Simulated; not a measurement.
## SnTe: the band gap under zero-point and thermal motion

Wanted: the zero-point renormalisation and temperature dependence of the gap of SnTe. The cell was relaxed beforehand at this level; its volume lies 0.6 % under that of the starting entry.

Calculated with an electronic-structure code; DFT PBEsol, scalar-relativistic, plane waves, PAW.

The database entry behind the starting cell differs from later determinations by our own check (about 0.3 % short), so it need not match the best structure at ambient conditions.

## (1) The starting structure

Symmetry: Fm-3m, No. 225, cubic system. Conventional cell: a = 6.288 Å, b = 6.288 Å, c = 6.288 Å, α = 90.00°, β = 90.00°, γ = 90.00°. Nearest to Sn lie 6 Te at 3.14 Å. Nearest to Te lie 6 Sn at 3.14 Å. Farther neighbours and most contacts between anions are not listed.

Coordinates:

```cif
data_structure
_symmetry_space_group_name_H-M 'Fm-3m'
_symmetry_Int_Tables_number 225
_cell_length_a 6.2880
_cell_length_b 6.2880
_cell_length_c 6.2880
_cell_angle_alpha 90.000
_cell_angle_beta 90.000
_cell_angle_gamma 90.000
_cell_volume 248.63
loop_
_atom_site_label
_atom_site_type_symbol
_atom_site_symmetry_multiplicity
_atom_site_Wyckoff_symbol
_atom_site_fract_x
_atom_site_fract_y
_atom_site_fract_z
_atom_site_occupancy
Sn1 Sn 4 a 0.00000 0.00000 0.00000 1
Te1 Te 4 b 0.50000 0.00000 0.00000 1
```

## (2) Tight relaxation

The runs that follow take small differences, which need a base closer to rest than an ordinary relaxation gives.

Contents of input.yaml:

```yaml
crystal:
  lattice:
    - [0.0, 3.1440243327, 3.1440243327]
    - [3.1440243327, 0.0, 3.1440243327]
    - [3.1440243327, 3.1440243327, 0.0]
  atoms:
    - { symbol: Sn, position: [0.0, 0.0, 0.0] }
    - { symbol: Te, position: [0.5, 0.5, 0.5] }
kpoints:
  mp_grid: { grid: [10, 10, 10] }
hamiltonian:
  xc: pbesol
scf:
  occupations: { method: gaussian, width: 0.01 }
output:
  forces: true
  stress: true
  eigenvalues: true
relax:
  adjacent_minimum: "off"
  f_tol: 0.001
  max_steps: 60
  cell: { stress_tol: 0.01 }
```

Command:

```sh
dft run input.yaml --threads 16 --pin off --max-ram 61440MiB --backend cuda --events-out ev --progress --plain --runs-dir out
```

Numbers of over 12 decimals in the logs are rounded to 6 here.

The log of the run:

```text
Engine: dft, aarch64-unknown-linux-gnu
Pseudopotentials: kind: paw
Pseudopotential: Sn, paw, valence charge 14, recommended cutoff 420 eV (normal), Sn.paw
Pseudopotential: Te, paw, valence charge 16, recommended cutoff 420 eV (normal), Te.paw
Functional definition: PBEsol
  exchange = pbesol_x
  correlation = pbesol_c
device memory: the entry about to start is reckoned to put 1.6 GiB on a device that reports 182.5 GiB free
GPU FFT provider: cuFFT
GPU libraries: cuBLAS 13.8.1, cuFFT 12.4.0, cuSOLVER 12.3.2
GPU matrix products: emulated (plane waves: as basis.precision tells), large ones in fixed point in workspaces of 1.00 GiB
Crystal: 2 atoms, lattice volume = 62.157 Å³
Basis set: ecut = 420 eV, 1243 PW (Γ), exchange–correlation on 60×60×60 points (8 copies of the dense FFT grid, shifted against one another)
Bands: 19, of which v1, the nominal top of the filled ones, is band 15 counted from 1 (14 counted from 0)
Symmetry: 48 space group operations
Space group: Fm-3m (ITA 225), of the structure as read, at distance tolerance 4.0e-5 Å
k-points: 47 of 1000
Non-local potential: Sn, projectors of the file, l = 0: 2, l = 1: 2, l = 2: 2, l = 3: 2
Non-local potential: Te, projectors of the file, l = 0: 2, l = 1: 2, l = 2: 2, l = 3: 2
PAW form: soft (Blöchl's): semilocal exchange-correlation on the pseudo side does not see the compensation charge
PAW frozen core: Sn, regenerated for the run's functional, and the local potential with it (the file was generated under x = pbe(κ = 0.804, μ = 0.219515), c = pbe(β = 0.066725))
PAW frozen core: Te, regenerated for the run's functional, and the local potential with it (the file was generated under x = pbe(κ = 0.804, μ = 0.219515), c = pbe(β = 0.066725))
PAW one-centre angular grid: Sn, 590 points (default); XC on 64 Gauss nodes
PAW one-centre angular grid: Te, 590 points (default); XC on 64 Gauss nodes
Initial density: superposition of atomic densities (neutral atoms: chi_scale 0, normalization atom), corrected by the library's trained network
Initial wavefunctions: pseudopotential atomic-orbital guess
GPU buffer pool allocated for 27000 grid points (all kernels)
GPU transforms: local potential and band sums: pruned to the plane-wave sphere, on 30×30×30
Functional: x = pbesol(κ = 0.804, μ = 0.123457), c = pbesol(β = 0.046)
SCF iter   1: F=—  HF=-12851.851440 eV  |F-HF|=—  |Δ(HF+E_count)|=         —  Δρ=2.24e-3  dr2=2.44e-3  ethr=1.77e-3  ⟨swp⟩=7.2  Hψ=5022  notcnv=0
preconditioner: auto → none  [insulator: Δε(μ)=0.169 eV  Ē_g=8.671 eV  σ=0.010 eV  W_gap=1.00  n_scr=14 (ndim 8)  ℏωp=14.9 eV  f_vac=0.009  D(μ)=0.00/eV (n_scr^D=0)  ε∞_Penn≈4.0]
SCF iter   2: F=—  HF=-12851.849010 eV  |F-HF|=—  |Δ(HF+E_count)|=   2.43e-3  Δρ=8.27e-4  dr2=3.19e-4  ethr=8.15e-6  ⟨swp⟩=2.6  Hψ=1991  notcnv=0
SCF iter   3: F=—  HF=-12851.849057 eV  |F-HF|=—  |Δ(HF+E_count)|=   4.67e-5  Δρ=1.69e-4  dr2=1.56e-5  ethr=1.06e-6  ⟨swp⟩=2.0  Hψ=1786  notcnv=0
SCF iter   4: F=—  HF=-12851.849123 eV  |F-HF|=—  |Δ(HF+E_count)|=   6.59e-5  Δρ=8.69e-5  dr2=4.65e-6  ethr=5.20e-8  ⟨swp⟩=2.0  Hψ=1598  notcnv=0
SCF iter   5: F=—  HF=-12851.849120 eV  |F-HF|=—  |Δ(HF+E_count)|=   2.79e-6  Δρ=2.15e-5  dr2=2.40e-7  ethr=1.55e-8  ⟨swp⟩=2.0  Hψ=1598  notcnv=0
SCF iter   6: F=-12851.849120 eV  HF=-12851.849120 eV  |F-HF|=1.24e-9  |Δ(HF+E_count)|=   1.75e-7  Δρ=1.72e-6  dr2=7.25e-10  ethr=3.33e-10  ⟨swp⟩=6.0  Hψ=4563  notcnv=0
SCF 1 converged in 6 iterations: F = -12851.849120 eV  dr2 = 7.25e-10
  greatest PAW one-centre occupation: 0.998 electrons in one spin orbital (limit 2), on the Te atom at site 1 (counted from 0), in its partial waves of l = 2
relax step   1: F+E_penalty+E_count = -12851.84911971 eV  Δ(F+E_penalty+E_count) = +0.000e0 eV  max|allowed force component| = 4.201e-26 eV/Å  Δτ_max = 0.0000 Å  P = -0.001 GPa  Ω = 62.157 Å³  (6 SCF iters, dr2 threshold 1.00e-7 eV, accepted)
device memory: the entry about to start is reckoned to put 1.6 GiB on a device that reports 182.5 GiB free
GPU FFT provider: cuFFT
GPU libraries: cuBLAS 13.8.1, cuFFT 12.4.0, cuSOLVER 12.3.2
GPU matrix products: emulated (plane waves: as basis.precision tells), large ones in fixed point in workspaces of 1.00 GiB
Initial density: handed on by an earlier stage of this run
Initial wavefunctions: pseudopotential atomic-orbital guess (no wavefunctions were taken with the density)
GPU buffer pool allocated for 27000 grid points (all kernels)
GPU transforms: local potential and band sums: pruned to the plane-wave sphere, on 30×30×30
iter 1 solved again at ethr=1.24e-7 eV; its pass at ethr=3.10e-3 eV (dr2=3.72e-5 eV) is discarded
SCF iter   1: F=—  HF=-12851.848995 eV  |F-HF|=—  |Δ(HF+E_count)|=         —  Δρ=1.77e-6  dr2=9.76e-10  ethr=1.24e-7  ⟨swp⟩=3.3  Hψ=7565  notcnv=0
eigensolver tolerance schedule: the retry pair's looser diagonalisation over-reported the residual by 38097.80 of it (diagonalisation noise at an unbounded share of the residual, at the tolerance the schedule requests for it); recorded, not acted on — ethr = c·dr2/N_el stays at c = 1.0e-1
preconditioner: auto → none  [insulator: Δε(μ)=0.160 eV  Ē_g=8.676 eV  σ=0.010 eV  W_gap=1.00  n_scr=14 (ndim 8)  ℏωp=14.9 eV  f_vac=0.005  D(μ)=0.00/eV (n_scr^D=0)  ε∞_Penn≈3.9]
SCF iter   2: F=—  HF=-12851.849120 eV  |F-HF|=—  |Δ(HF+E_count)|=   1.25e-4  Δρ=8.23e-7  dr2=1.25e-10  ethr=3.25e-12  ⟨swp⟩=3.5  Hψ=2327  notcnv=0
SCF iter   3: F=—  HF=-12851.849120 eV  |F-HF|=—  |Δ(HF+E_count)|=  3.93e-10  Δρ=3.43e-7  dr2=2.11e-11  ethr=4.17e-13 (applied; sched 1.00e-12)  ⟨swp⟩=2.0  Hψ=1121  notcnv=0
iter 4 did not close the SCF: its close was put off for the readings that it lacked (scf_convergence_deferred on its scf_iter line)
SCF iter   4: F=-12851.849120 eV  HF=-12851.849120 eV  |F-HF|=0.00e0  |Δ(HF+E_count)|=  8.73e-11  Δρ=2.70e-8  dr2=4.61e-13  ethr=7.04e-14 (applied; sched 1.00e-12)  ⟨swp⟩=2.0  Hψ=1138  notcnv=0
iter 5 did not close the SCF: its close was put off for the readings that it lacked (scf_convergence_deferred on its scf_iter line)
SCF iter   5: F=-12851.849120 eV  HF=-12851.849120 eV  |F-HF|=3.64e-12  |Δ(HF+E_count)|=  1.82e-12  Δρ=4.16e-9  dr2=9.60e-15  ethr=2.67e-15 (applied; sched 1.00e-12)  ⟨swp⟩=2.3  Hψ=1332  notcnv=0
iter 6 did not close the SCF: its close was put off for the readings that it lacked (scf_convergence_deferred on its scf_iter line)
SCF iter   6: F=-12851.849120 eV  HF=-12851.849120 eV  |F-HF|=5.46e-12  |Δ(HF+E_count)|=  3.64e-12  Δρ=5.07e-10  dr2=1.86e-16  ethr=2.67e-15 (applied; sched 1.00e-12)  ⟨swp⟩=1.0  Hψ=893  notcnv=0
iter 7 did not close the SCF: its close was put off for the readings that it lacked (scf_convergence_deferred on its scf_iter line)
SCF iter   7: F=-12851.849120 eV  HF=-12851.849120 eV  |F-HF|=1.82e-12  |Δ(HF+E_count)|=  1.82e-12  Δρ=2.16e-10  dr2=1.78e-17  ethr=2.67e-15 (applied; sched 1.00e-12)  ⟨swp⟩=1.0  Hψ=893  notcnv=0
SCF iter   8: F=-12851.849120 eV  HF=-12851.849120 eV  |F-HF|=0.00e0  |Δ(HF+E_count)|=    0.00e0  Δρ=3.13e-11  dr2=3.93e-19  ethr=1.00e-12  ⟨swp⟩=1.9  Hψ=2316  notcnv=0
SCF 2 converged in 8 iterations: F = -12851.849120 eV  dr2 = 3.93e-19
relax step   2: F+E_penalty+E_count = -12851.84911971 eV  Δ(F+E_penalty+E_count) = +3.047e-9 eV  max|allowed force component| = 4.891e-29 eV/Å  Δτ_max = 0.0000 Å  P = -0.001 GPa  Ω = 62.157 Å³  stress off target by 1.20e-3 GPa  SCF on the basis re-selected at this cell (its energy is not comparable with the rows above)  (8 SCF iters)
basis re-selected at this cell: Δ(F+E_penalty+E_count) = +3.047e-9 eV, ΔP = +0.000 GPa vs the last step (what re-selecting the basis moved, of the pressure what is left beyond the Pulay correction that the steps carried, after the strain that the cell walked since its last selection, with what the two solves' SCF thresholds leave and, on support functions, any second-order correction that the steps lacked; it is no m [...]
SCF converged after 8 iterations
Free energy (F): -12851.849120 eV
Harris-Foulkes:  -12851.849120 eV  (|F-HF|=0.00e0)
Internal energy: -12851.849120 eV  (E = F + TS)
E sigma→0 (E₀):  -12851.849120 eV
Fermi energy:    9.656322 eV
--- Per-component energies (eV) ---
  E_band       = -354.126616
  E_kinetic    = 366.933427
  E_local      = -2146.607909  (includes V_loc(G=0)·N_el)
  E_nonlocal   = -338.804881
  E_hartree    = 1348.182239
  E_xc         = -503.620313
  E_vxc        = -202.045721  (∫ρ·V_xc dr)
  E_paw        = -8646.749425  (= ΣΔE_a)
  E_vpaw       = -729.965853  (= ΣTr[D̂ρ^β])
  E_aug_tail   = -0.000158  (compensation charges beyond the density's cutoff)
  E_ewald      = -2931.841756
  E_core_change = 0.659655  (= ΣΔE_core)
  E_smearing   = -0.000000  (= −TS)
  E_closure    = 0.000000  (closes the sum)
  Σ components = -12851.849120   (vs F -12851.849120, Δ=0.00e0)
--- Forces (eV/Å), atoms counted from 1 ---
  atom   1  Sn     0.00000000     0.00000000    -0.00000000
  atom   2  Te    -0.00000000     0.00000000     0.00000000
  max |Σ_I F_I| component: 9.57e-29 eV/Å
--- Stress (GPa, compression-positive) ---
       -0.001196       0.000000       0.000000
        0.000000      -0.001196       0.000000
        0.000000       0.000000      -0.001196
  P = ⅓ Tr σ = -0.0012 GPa (-0.012 kbar)
--- Band table (eV; the first three rows and the last of 47) ---
  k-point 0: bands = [... 11 lower, 4.9377, 7.4806, 7.4806, 7.4806, 12.9773, 12.9773, 12.9773, 14.3586]
  k-point 1: bands = [... 11 lower, 4.4453, 7.4946, 7.4946, 7.8332, 12.5037, 12.5037, 12.5179, 14.2748]
  k-point 2: bands = [... 11 lower, 3.4541, 7.5440, 7.5440, 8.4182, 11.6218, 11.6218, 11.6629, 14.4196]
  k-point 46: bands = [... 11 lower, 2.2885, 4.4882, 5.0346, 8.2935, 11.0506, 13.4785, 14.8693, 15.2595]
--- Relaxed structure (1 steps of the walk, 1 accepted, 1 SCFs on fresh bases) ---
  F+E_penalty+E_count = -12851.84911971 eV   max|allowed force component| = 4.891e-29 eV/Å   (the final SCF, on the basis selected at the relaxed cell)
  cell:  # Å, volume = 62.1567 Å³
    - [0.0, 3.1440243327, 3.1440243327]
    - [3.1440243327, 0.0, 3.1440243327]
    - [3.1440243327, 3.1440243327, 0.0]
  atoms:
    - { symbol: Sn, position: [0.0, 0.0, 0.0] }
    - { symbol: Te, position: [0.5, 0.5, 0.5] }
```

Wall time 2 s (1 × NVIDIA GB200 with 16 threads of Arm Neoverse V2, shared host); peak memory 1.1 GiB.

Little changed from the start: no atom moved by 0.005 Å and no cell edge by 0.1 %.

This step gave:

| Property | Result |
| --- | --- |
| free energy | -12851.8491 eV |
| pressure | -0.001196 GPa |
| energy per atom | -6425.9246 eV |
| volume per atom | 31.08 Å³ |
| VBM k | 0, 0, -0.5 |
| CBM k | 0, 0, -0.5 |
| gap on the ground-state mesh | 0.1602 eV |
| direct gap on the ground-state mesh | 0.1602 eV |

[end of part 1 of 4]

[Launcher and loader lines and one remark on files are left out of these logs.]

[Logs are printed without paths, hosts, clocks, repeated set-up lines and the standing remarks that a program may print on its own settings, such as how far it seeks lower states.]

[Hosts, paths, dates, database ids (printed as entryN), source tags and the programs' standing remarks are cut or masked in the printed files.]
